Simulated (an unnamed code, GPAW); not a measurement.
**How TlS3Br (model structure) absorbs and reflects light**

Aim: the dielectric function of TlS3Br (model structure), and the optical constants that follow from it. The cell was made here by substitution or stacking, whether or not such a phase is known. It was built so: All I replaced by Br and O replaced by S in the R3m structure of TlIO3. The cell is first relaxed with the unnamed code.

Main program and level: GPAW 26.7.0; DFT, PBE, plane-wave PAW (GPAW data sets), scalar-relativistic, RPA, optical limit.

## 1. Starting point

It takes space group R3m (No. 160, trigonal). The conventional cell has a = 7.455 Å, b = 7.455 Å, c = 9.424 Å, α = 90.00°, β = 90.00°, γ = 120.00°. Tl has 3 S at 3.48 Å nearest. Br has 3 S at 2.15 Å nearest. S has 1 Br at 2.15 Å nearest. All I replaced by Br and O replaced by S in the R3m structure of TlIO3. Farther neighbours and most contacts between anions are not listed.

## 2. Relaxation

Spectra hang on bond lengths, so the cell is first brought to its minimum.

This step: DFT, PBE, plane-wave PAW, default files, scalar-relativistic, relaxation (unnamed code).

input.yaml reads:

```yaml
crystal:
  lattice:
    - [3.7273484, 2.1519856, 3.14134488]
    - [-3.7273484, 2.1519856, 3.14134488]
    - [0.0, -4.30397121, 3.14134488]
  atoms:
    - { symbol: Tl, position: [0.00875085, 0.00875085, 0.00875085] }
    - { symbol: Br, position: [0.50186733, 0.50186733, 0.50186733] }
    - { symbol: S, position: [0.46189709, 0.46189709, 0.90328765] }
    - { symbol: S, position: [0.46189709, 0.90328765, 0.46189709] }
    - { symbol: S, position: [0.90328765, 0.46189709, 0.46189709] }
kpoints:
  mp_grid: { grid: [4, 4, 4] }
scf:
  occupations: { method: fermi_dirac, width: 0.05 }
hamiltonian:
  xc: pbe
output:
  forces: true
  stress: true
relax:
  f_tol: 0.02
  max_steps: 50
  cell: {}
```

Launch:

```console
dft run input.yaml --threads 1 --pin off --max-ram 4096MiB --backend cpu --events-out ev --progress --plain --runs-dir out
```

Numbers of over 12 decimals in the logs are rounded to 6 here.

Log:

```text
Engine: dft, aarch64-unknown-linux-gnu
Pseudopotentials: kind: paw
Pseudopotential: Tl, paw, valence charge 13, recommended cutoff 420 eV (normal), Tl.paw
Pseudopotential: Br, paw, valence charge 7, recommended cutoff 420 eV (normal), Br.paw
Pseudopotential: S, paw, valence charge 6, recommended cutoff 420 eV (normal), S.paw
Functional definition: PBE
  parameter kappa = 0.804
  parameter beta = 0.066725
  exchange = pbe_x(kappa = kappa, mu = beta*pi^2/3)
  correlation = pbe_c(beta = beta)
Crystal: 5 atoms, lattice volume = 151.184 Å³
Basis set: ecut = 420 eV, 2957 PW (Γ), exchange–correlation on 72×72×72 points (8 copies of the dense FFT grid, shifted against one another)
Bands: 24, of which v1, the nominal top of the filled ones, is band 19 counted from 1 (18 counted from 0)
Symmetry: 6 space group operations
Space group: R3m (ITA 160), of the structure as read, at distance tolerance 5.3e-5 Å
k-points: 13 of 64 (time reversal used)
Non-local potential: Tl, projectors of the file, l = 0: 2, l = 1: 2, l = 2: 2, l = 3: 1
Non-local potential: Br, projectors of the file, l = 0: 2, l = 1: 2, l = 2: 2
Non-local potential: S, projectors of the file, l = 0: 2, l = 1: 2, l = 2: 2
PAW form: soft (Blöchl's): semilocal exchange-correlation on the pseudo side does not see the compensation charge
PAW one-centre angular grid: Tl, 590 points (default); XC on 64 Gauss nodes
PAW one-centre angular grid: Br, 110 points (default); XC on 64 Gauss nodes
PAW one-centre angular grid: S, 110 points (default); XC on 64 Gauss nodes
Initial density: superposition of atomic densities (neutral atoms: chi_scale 0, normalization atom), corrected by the library's trained network
Initial wavefunctions: pseudopotential atomic-orbital guess
Functional: x = pbe(κ = 0.804, μ = 0.219515), c = pbe(β = 0.066725)
SCF iter   1: F=—  HF=-16929.934622 eV  |F-HF|=—  |Δ(HF+E_count)|=         —  Δρ=3.11e-3  dr2=3.06e-2  ethr=1.77e-3  ⟨swp⟩=7.4  Hψ=1758  notcnv=0
preconditioner: auto → Resta (q_TF=auto, 2.167 Å⁻¹)  ε∞=4.9  [insulator: Δε(μ)=0.405 eV  Ē_g=9.201 eV  σ=0.050 eV  W_gap=0.64  n_scr=26 (ndim 8)  ℏωp=18.1 eV  f_vac=0.015  D(μ)=0.46/eV (n_scr^D=0)  ε∞_Penn≈4.9]
SCF iter   2: F=—  HF=-16929.929477 eV  |F-HF|=—  |Δ(HF+E_count)|=   5.14e-3  Δρ=1.53e-3  dr2=6.23e-3  ethr=8.05e-5  ⟨swp⟩=2.0  Hψ=647  notcnv=0
SCF iter   3: F=—  HF=-16929.928235 eV  |F-HF|=—  |Δ(HF+E_count)|=   1.24e-3  Δρ=3.46e-4  dr2=4.09e-4  ethr=1.64e-5  ⟨swp⟩=2.4  Hψ=477  notcnv=0
SCF iter   4: F=—  HF=-16929.928239 eV  |F-HF|=—  |Δ(HF+E_count)|=   3.95e-6  Δρ=1.42e-4  dr2=4.42e-5  ethr=1.08e-6  ⟨swp⟩=2.2  Hψ=534  notcnv=0
SCF iter   5: F=—  HF=-16929.928080 eV  |F-HF|=—  |Δ(HF+E_count)|=   1.60e-4  Δρ=2.71e-5  dr2=2.28e-6  ethr=1.16e-7  ⟨swp⟩=2.2  Hψ=480  notcnv=0
SCF iter   6: F=—  HF=-16929.928081 eV  |F-HF|=—  |Δ(HF+E_count)|=   1.73e-6  Δρ=8.99e-6  dr2=1.49e-7  ethr=5.99e-9  ⟨swp⟩=2.0  Hψ=522  notcnv=0
SCF iter   7: F=-16929.928082 eV  HF=-16929.928082 eV  |F-HF|=5.31e-9  |Δ(HF+E_count)|=   2.59e-7  Δρ=2.07e-6  dr2=1.28e-8  ethr=2.63e-10  ⟨swp⟩=4.9  Hψ=1317  notcnv=0
SCF 1 converged in 7 iterations: F = -16929.928082 eV  dr2 = 1.28e-8
  greatest PAW one-centre occupation: 0.967 electrons in one spin orbital (limit 2), on the Tl atom at site 0 (counted from 0), in its partial waves of l = 2
relax step   1: F+E_penalty+E_count = -16929.92808151 eV  Δ(F+E_penalty+E_count) = +0.000e0 eV  max|allowed force component| = 1.265e0 eV/Å  Δτ_max = 0.0000 Å  P = +1.831 GPa  Ω = 151.184 Å³  (7 SCF iters, dr2 threshold 1.00e-7 eV, accepted)
Crystal: 5 atoms, lattice volume = 152.468 Å³
Basis set: ecut = 420 eV, 2975 PW (Γ), exchange–correlation on 72×72×72 points (8 copies of the dense FFT grid, shifted against one another)
Initial density: handed on by an earlier stage of this run
Initial wavefunctions: those handed on with the density
iter 1 solved again at ethr=1.93e-3 eV; its pass at ethr=3.10e-3 eV (dr2=7.33e-1 eV) is discarded
SCF iter   1: F=—  HF=-16930.583543 eV  |F-HF|=—  |Δ(HF+E_count)|=         —  Δρ=2.07e-2  dr2=7.25e-1  ethr=1.93e-3  ⟨swp⟩=1.0  Hψ=1891  notcnv=0
preconditioner: auto → Resta (q_TF=auto, 2.164 Å⁻¹)  ε∞=5.0  [insulator: Δε(μ)=0.304 eV  Ē_g=9.036 eV  σ=0.050 eV  W_gap=0.65  n_scr=26 (ndim 8)  ℏωp=18.0 eV  f_vac=0.013  D(μ)=0.55/eV (n_scr^D=0)  ε∞_Penn≈5.0]
SCF iter   2: F=—  HF=-16930.388676 eV  |F-HF|=—  |Δ(HF+E_count)|=   1.95e-1  Δρ=9.56e-3  dr2=1.55e-1  ethr=1.91e-3  ⟨swp⟩=3.0  Hψ=578  notcnv=0
SCF iter   3: F=—  HF=-16930.338866 eV  |F-HF|=—  |Δ(HF+E_count)|=   4.98e-2  Δρ=1.46e-3  dr2=5.04e-3  ethr=4.08e-4  ⟨swp⟩=2.2  Hψ=605  notcnv=0
SCF iter   4: F=—  HF=-16930.338998 eV  |F-HF|=—  |Δ(HF+E_count)|=   1.31e-4  Δρ=3.87e-4  dr2=3.48e-4  ethr=1.33e-5  ⟨swp⟩=2.1  Hψ=467  notcnv=0
SCF iter   5: F=—  HF=-16930.339394 eV  |F-HF|=—  |Δ(HF+E_count)|=   3.97e-4  Δρ=7.79e-5  dr2=1.38e-5  ethr=9.17e-7  ⟨swp⟩=2.2  Hψ=477  notcnv=0
SCF iter   6: F=—  HF=-16930.339409 eV  |F-HF|=—  |Δ(HF+E_count)|=   1.43e-5  Δρ=2.85e-5  dr2=1.89e-6  ethr=3.63e-8  ⟨swp⟩=2.0  Hψ=528  notcnv=0
SCF iter   7: F=-16930.339410 eV  HF=-16930.339410 eV  |F-HF|=3.99e-8  |Δ(HF+E_count)|=   1.85e-6  Δρ=1.01e-5  dr2=3.02e-7  ethr=1.32e-9  ⟨swp⟩=5.0  Hψ=1337  notcnv=0
SCF 2 converged in 7 iterations: F = -16930.339410 eV  dr2 = 3.02e-7
relax step   2: F+E_penalty+E_count = -16930.33941037 eV  Δ(F+E_penalty+E_count) = -4.113e-1 eV  max|allowed force component| = 2.047e-1 eV/Å  Δτ_max = 0.1969 Å  P = -0.340 GPa  Ω = 152.468 Å³  energy of the carried Pulay correction = -9.448e-5 eV  (7 SCF iters, dr2 threshold 5.00e-7 eV, accepted)
Crystal: 5 atoms, lattice volume = 148.908 Å³
Basis set: ecut = 420 eV, 2879 PW (Γ), exchange–correlation on 72×72×72 points (8 copies of the dense FFT grid, shifted against one another)
iter 1 solved again at ethr=3.91e-4 eV; its pass at ethr=3.10e-3 eV (dr2=1.49e-1 eV) is discarded
SCF iter   1: F=—  HF=-16930.524342 eV  |F-HF|=—  |Δ(HF+E_count)|=         —  Δρ=9.92e-3  dr2=1.48e-1  ethr=3.91e-4  ⟨swp⟩=1.7  Hψ=2040  notcnv=0
preconditioner: auto → Resta (q_TF=auto, 2.173 Å⁻¹)  ε∞=4.7  [insulator: Δε(μ)=0.270 eV  Ē_g=9.697 eV  σ=0.050 eV  W_gap=0.58  n_scr=26 (ndim 8)  ℏωp=18.8 eV  f_vac=0.018  D(μ)=0.55/eV (n_scr^D=0)  ε∞_Penn≈4.7]
SCF iter   2: F=—  HF=-16930.489057 eV  |F-HF|=—  |Δ(HF+E_count)|=   3.53e-2  Δρ=4.40e-3  dr2=2.28e-2  ethr=3.90e-4  ⟨swp⟩=2.2  Hψ=457  notcnv=0
SCF iter   3: F=—  HF=-16930.484099 eV  |F-HF|=—  |Δ(HF+E_count)|=   4.96e-3  Δρ=1.02e-3  dr2=1.40e-3  ethr=6.01e-5  ⟨swp⟩=2.0  Hψ=484  notcnv=0
[...]
relax step  12: F+E_penalty+E_count = -16933.11571191 eV  Δ(F+E_penalty+E_count) = -9.820e-2 eV  max|allowed force component| = 2.748e-1 eV/Å  Δτ_max = 0.1936 Å  P = -0.821 GPa  Ω = 183.609 Å³  energy of the carried Pulay correction = -2.165e-3 eV  (7 SCF iters, dr2 threshold 5.00e-7 eV, accepted)
relax step  13: F+E_penalty+E_count = -16933.16200867 eV  Δ(F+E_penalty+E_count) = -4.630e-2 eV  max|allowed force component| = 2.334e-1 eV/Å  Δτ_max = 0.1182 Å  P = +0.088 GPa  Ω = 177.672 Å³  energy of the carried Pulay correction = -1.800e-3 eV  (6 SCF iters, dr2 threshold 5.00e-7 eV, accepted)
relax step  14: F+E_penalty+E_count = -16933.21527205 eV  Δ(F+E_penalty+E_count) = -5.326e-2 eV  max|allowed force component| = 2.779e-1 eV/Å  Δτ_max = 0.1690 Å  P = -0.060 GPa  Ω = 172.854 Å³  energy of the carried Pulay correction = -1.494e-3 eV  (6 SCF iters, dr2 threshold 5.00e-7 eV, accepted)
relax step  15: F+E_penalty+E_count = -16933.27882897 eV  Δ(F+E_penalty+E_count) = -6.356e-2 eV  max|allowed force component| = 3.611e-1 eV/Å  Δτ_max = 0.1596 Å  P = +0.085 GPa  Ω = 167.450 Å³  energy of the carried Pulay correction = -1.141e-3 eV  (6 SCF iters, dr2 threshold 5.00e-7 eV, accepted)
relax step  16: F+E_penalty+E_count = -16933.30933253 eV  Δ(F+E_penalty+E_count) = -3.050e-2 eV  max|allowed force component| = 2.456e-1 eV/Å  Δτ_max = 0.1937 Å  P = +0.658 GPa  Ω = 163.538 Å³  energy of the carried Pulay correction = -8.770e-4 eV  (6 SCF iters, dr2 threshold 5.00e-7 eV, accepted)
relax step  17: F+E_penalty+E_count = -16933.31041458 eV  Δ(F+E_penalty+E_count) = -1.082e-3 eV  max|allowed force component| = 1.290e-1 eV/Å  Δτ_max = 0.0821 Å  P = -0.162 GPa  Ω = 168.485 Å³  energy of the carried Pulay correction = -1.209e-3 eV  (6 SCF iters, dr2 threshold 5.00e-7 eV, accepted)
relax step  18: F+E_penalty+E_count = -16933.32972933 eV  Δ(F+E_penalty+E_count) = -1.931e-2 eV  max|allowed force component| = 7.958e-2 eV/Å  Δτ_max = 0.0628 Å  P = +0.124 GPa  Ω = 168.268 Å³  energy of the carried Pulay correction = -1.195e-3 eV  (6 SCF iters, dr2 threshold 5.00e-7 eV, accepted)
relax step  19: F+E_penalty+E_count = -16933.26283365 eV  Δ(F+E_penalty+E_count) = +6.690e-2 eV  max|allowed force component| = 6.221e-1 eV/Å  Δτ_max = 0.1959 Å  P = +0.308 GPa  Ω = 166.331 Å³  energy of the carried Pulay correction = -1.066e-3 eV  (7 SCF iters, dr2 threshold 3.96e-7 eV, rejected (line search))
relax step  20: F+E_penalty+E_count = -16933.33626037 eV  Δ(F+E_penalty+E_count) = -6.531e-3 eV  max|allowed force component| = 2.400e-2 eV/Å  Δτ_max = 0.0326 Å  P = +0.024 GPa  Ω = 169.534 Å³  energy of the carried Pulay correction = -1.278e-3 eV  (9 SCF iters, accepted)
relax step  21: F+E_penalty+E_count = -16933.33718258 eV  Δ(F+E_penalty+E_count) = -9.222e-4 eV  max|allowed force component| = 1.554e-2 eV/Å  Δτ_max = 0.0147 Å  P = +0.022 GPa  Ω = 170.856 Å³  energy of the carried Pulay correction = -1.365e-3 eV  (6 SCF iters, dr2 threshold 3.60e-8 eV, accepted)
relax step  22: F+E_penalty+E_count = -16933.33731739 eV  Δ(F+E_penalty+E_count) = -1.348e-4 eV  max|allowed force component| = 3.733e-3 eV/Å  Δτ_max = 0.0091 Å  P = +0.003 GPa  Ω = 171.252 Å³  energy of the carried Pulay correction = -1.391e-3 eV  (8 SCF iters, accepted)
Basis set: ecut = 420 eV, 3353 PW (Γ), exchange–correlation on 80×80×80 points (8 copies of the dense FFT grid, shifted against one another)
Initial wavefunctions: pseudopotential atomic-orbital guess (no wavefunctions were taken with the density)
iter 1 solved again at ethr=3.47e-7 eV; its pass at ethr=3.10e-3 eV (dr2=1.32e-4 eV) is discarded
SCF iter   1: F=—  HF=-16933.339062 eV  |F-HF|=—  |Δ(HF+E_count)|=         —  Δρ=9.39e-5  dr2=2.59e-6  ethr=3.47e-7  ⟨swp⟩=3.7  Hψ=2607  notcnv=0
preconditioner: auto → Resta (q_TF=auto, 2.123 Å⁻¹)  ε∞=4.2  [insulator: Δε(μ)=1.598 eV  Ē_g=9.810 eV  σ=0.050 eV  W_gap=1.00  n_scr=26 (ndim 8)  ℏωp=17.5 eV  f_vac=0.046  D(μ)=0.00/eV (n_scr^D=0)  ε∞_Penn≈4.2]
SCF iter   2: F=—  HF=-16933.338913 eV  |F-HF|=—  |Δ(HF+E_count)|=   1.49e-4  Δρ=4.69e-5  dr2=4.85e-7  ethr=6.80e-9  ⟨swp⟩=2.2  Hψ=469  notcnv=0
SCF iter   3: F=—  HF=-16933.338924 eV  |F-HF|=—  |Δ(HF+E_count)|=   1.13e-5  Δρ=9.03e-6  dr2=2.25e-8  ethr=1.28e-9  ⟨swp⟩=2.0  Hψ=507  notcnv=0
SCF iter   4: F=—  HF=-16933.338925 eV  |F-HF|=—  |Δ(HF+E_count)|=   3.48e-7  Δρ=3.39e-7  dr2=1.28e-10  ethr=5.92e-11  ⟨swp⟩=2.0  Hψ=559  notcnv=0
SCF iter   5: F=-16933.338925 eV  HF=-16933.338925 eV  |F-HF|=3.27e-11  |Δ(HF+E_count)|=  2.58e-10  Δρ=8.65e-8  dr2=1.27e-11  ethr=1.00e-12  ⟨swp⟩=5.0  Hψ=1323  notcnv=0
SCF 23 converged in 5 iterations: F = -16933.338925 eV  dr2 = 1.27e-11
relax step  23: F+E_penalty+E_count = -16933.33892472 eV  Δ(F+E_penalty+E_count) = -1.607e-3 eV  max|allowed force component| = 3.516e-3 eV/Å  Δτ_max = 0.0000 Å  P = +0.006 GPa  Ω = 171.252 Å³  stress off target by 1.46e-2 GPa  SCF on the basis re-selected at this cell (its energy is not comparable with the rows above)  (5 SCF iters)
basis re-selected at this cell: Δ(F+E_penalty+E_count) = -1.607e-3 eV, ΔP = +0.003 GPa vs the last step (what re-selecting the basis moved, of the pressure what is left beyond the Pulay correction that the steps carried, after the strain that the cell walked since its last selection, with what the two solves' SCF thresholds leave and, on support functions, any second-order correction that the steps lacked; it is no measure of the basis error at this ecutwfc). The dense FFT grid was sized anew with the basis: this SCF ran on 40×40×40 points, the steps before it on 36×36×36, so part of this shift can come from that change (see relax.cell in the input reference). [rest of the remark cut]
SCF converged after 5 iterations
Free energy (F): -16933.338925 eV
Harris-Foulkes:  -16933.338925 eV  (|F-HF|=3.27e-11)
Internal energy: -16933.338925 eV  (E = F + TS)
E sigma→0 (E₀):  -16933.338925 eV
Entropy (-TS):   -0.000000 eV (-0.000 meV/atom)
Fermi energy:    3.025536 eV
--- Per-component energies (eV) ---
  E_band       = -170.513025
  E_kinetic    = 778.504183
  E_local      = -2118.028997  (includes V_loc(G=0)·N_el)
  E_nonlocal   = 475.437729
  E_hartree    = 745.895380
  E_xc         = -782.688231
  E_vxc        = -502.174443  (∫ρ·V_xc dr)
  E_paw        = -14209.479100  (= ΣΔE_a)
  E_vpaw       = -296.042287  (= ΣTr[D̂ρ^β])
  E_aug_tail   = 0.000038  (compensation charges beyond the density's cutoff)
  E_ewald      = -1822.979926
  E_smearing   = -0.000000  (= −TS)
  E_closure    = -0.000000  (closes the sum)
  Σ components = -16933.338925   (vs F -16933.338925, Δ=0.00e0)
--- Forces (eV/Å), atoms counted from 1 ---
  atom   1  Tl     0.00000000     0.00000000    -0.00139788
  atom   2  Br    -0.00000000     0.00000000    -0.00351623
  atom   3  S      0.00000000     0.00165058     0.00163778
  atom   4  S      0.00142944    -0.00082529     0.00163778
  atom   5  S     -0.00142944    -0.00082529     0.00163778
  max |Σ_I F_I| component: 7.54e-7 eV/Å
--- Stress (GPa, compression-positive) ---
        0.002167      -0.000000       0.000000
       -0.000000       0.002167      -0.000000
        0.000000      -0.000000       0.014564
  P = ⅓ Tr σ = 0.0063 GPa (0.063 kbar)
--- Relaxed structure (22 steps of the walk, 21 accepted, 1 SCFs on fresh bases) ---
  F+E_penalty+E_count = -16933.33892472 eV   max|allowed force component| = 3.516e-3 eV/Å   (the final SCF, on the basis selected at the relaxed cell)
  cell:  # Å, volume = 171.2523 Å³
    - [3.851904, 2.223898, 3.331922]
    - [-3.851904, 2.223898, 3.331922]
    - [5.61498368595722e-18, -4.447796, 3.331922]
  atoms:
    - { symbol: Tl, position: [-0.053646, -0.053646, -0.053646] }
    - { symbol: Br, position: [0.641777, 0.641777, 0.641777] }
    - { symbol: S, position: [0.341226, 0.341226, 1.067117] }
    - { symbol: S, position: [0.341226, 1.067117, 0.341226] }
    - { symbol: S, position: [1.067117, 0.341226, 0.341226] }
```

The job ended after 79 s (1 thread of Arm Neoverse V2, shared host; peak memory 0.36 GiB).

The steps of the relaxation (22 of 23):

| step | energy less that of the first step (eV) | largest force component (eV/Å) | pressure (GPa) | volume (Å³) |
| --- | --- | --- | --- | --- |
| 1 | 0.0000 | 1.2648 | 1.83 | 151.18 |
| 2 | -0.4113 | 0.2047 | -0.34 | 152.47 |
| 3 | -0.5560 | 0.1186 | -0.51 | 148.91 |
| 4 | -0.7379 | 0.2928 | 0.52 | 139.88 |
| 5 | -0.8706 | 0.4113 | 1.28 | 136.82 |
| 6 | -0.9885 | 0.7008 | 1.95 | 137.97 |
| 7 | -1.3013 | 1.9369 | 3.80 | 139.03 |
| 8 | -2.1083 | 0.4561 | 5.92 | 140.52 |
| 9 | -2.7795 | 0.3424 | 1.81 | 158.64 |
| 10 | -2.9084 | 1.3495 | 1.49 | 178.56 |
| 11 | -3.0894 | 0.8019 | 0.92 | 179.03 |
| 13 | -3.2339 | 0.2334 | 0.09 | 177.67 |
| 14 | -3.2872 | 0.2779 | -0.06 | 172.85 |
| 15 | -3.3507 | 0.3611 | 0.09 | 167.45 |
| 16 | -3.3813 | 0.2456 | 0.66 | 163.54 |
| 17 | -3.3823 | 0.1290 | -0.16 | 168.48 |
| 18 | -3.4016 | 0.0796 | 0.12 | 168.27 |
| 19 | -3.3348 | 0.6221 | 0.31 | 166.33 |
| 20 | -3.4082 | 0.0240 | 0.02 | 169.53 |
| 21 | -3.4091 | 0.0155 | 0.02 | 170.86 |
| 22 | -3.4092 | 0.0037 | 0.00 | 171.25 |
| 23* | -3.4108 | 0.0035 | 0.01 | 171.25 |

Relaxation steps marked * repeat the geometry before them on a plane-wave basis chosen anew for their cell, so energy and pressure can jump there. Other such steps can lie between the rows shown. Relaxation step 19 was tried and not accepted.

Forces are held to the 6 operations that the run works with; a distortion that breaks them can't arise in this run.

| conventional cell, symmetrised | before | after | change |
| --- | --- | --- | --- |
| a (Å) | 7.455 | 7.704 | +3.3 % |
| b (Å) | 7.455 | 7.704 | +3.3 % |
| c (Å) | 9.424 | 9.996 | +6.1 % |
| volume (Å³/atom) | 30.24 | 34.25 | +13.3 % |

The atoms that moved most (Å, as changes of fractional coordinates times the final cell):

| atom | dx | dy | dz | length |
| --- | --- | --- | --- | --- |
| Br2 | 0.000 | 0.000 | 1.399 | 1.399 |
| S4 | -1.096 | 0.633 | -0.258 | 1.291 |
| S5 | 1.096 | 0.633 | -0.258 | 1.291 |
| S3 | 0.000 | -1.265 | -0.258 | 1.291 |
| Tl1 | 0.000 | 0.000 | -0.624 | 0.624 |

Final coordinates:

```cif
data_structure
_symmetry_space_group_name_H-M 'P 1'
_symmetry_Int_Tables_number 1
_cell_length_a 5.5574
_cell_length_b 5.5574
_cell_length_c 5.5574
_cell_angle_alpha 87.754
_cell_angle_beta 87.754
_cell_angle_gamma 87.754
_cell_volume 171.25
loop_
_atom_site_label
_atom_site_type_symbol
_atom_site_fract_x
_atom_site_fract_y
_atom_site_fract_z
_atom_site_occupancy
Tl1 Tl 0.94635 0.94635 0.94635 1
Br2 Br 0.64178 0.64178 0.64178 1
S3 S 0.34123 0.34123 0.06712 1
S4 S 0.34123 0.06712 0.34123 1
S5 S 0.06712 0.34123 0.34123 1
```

The relaxation ends with a largest force component of 0.0035 eV/Å and a pressure of 0.01 GPa.

(Part 1 of 3 ends here.)

[Machine, clock and banner lines and Python warnings are left out of the logs.]

[Logs are printed without paths, hosts, clocks, repeated set-up lines and the standing remarks that a program may print on its own settings, such as how far it seeks lower states.]

[Hosts, paths, dates, database ids (printed as entryN), source tags and the programs' standing remarks are cut or masked in the printed files.]
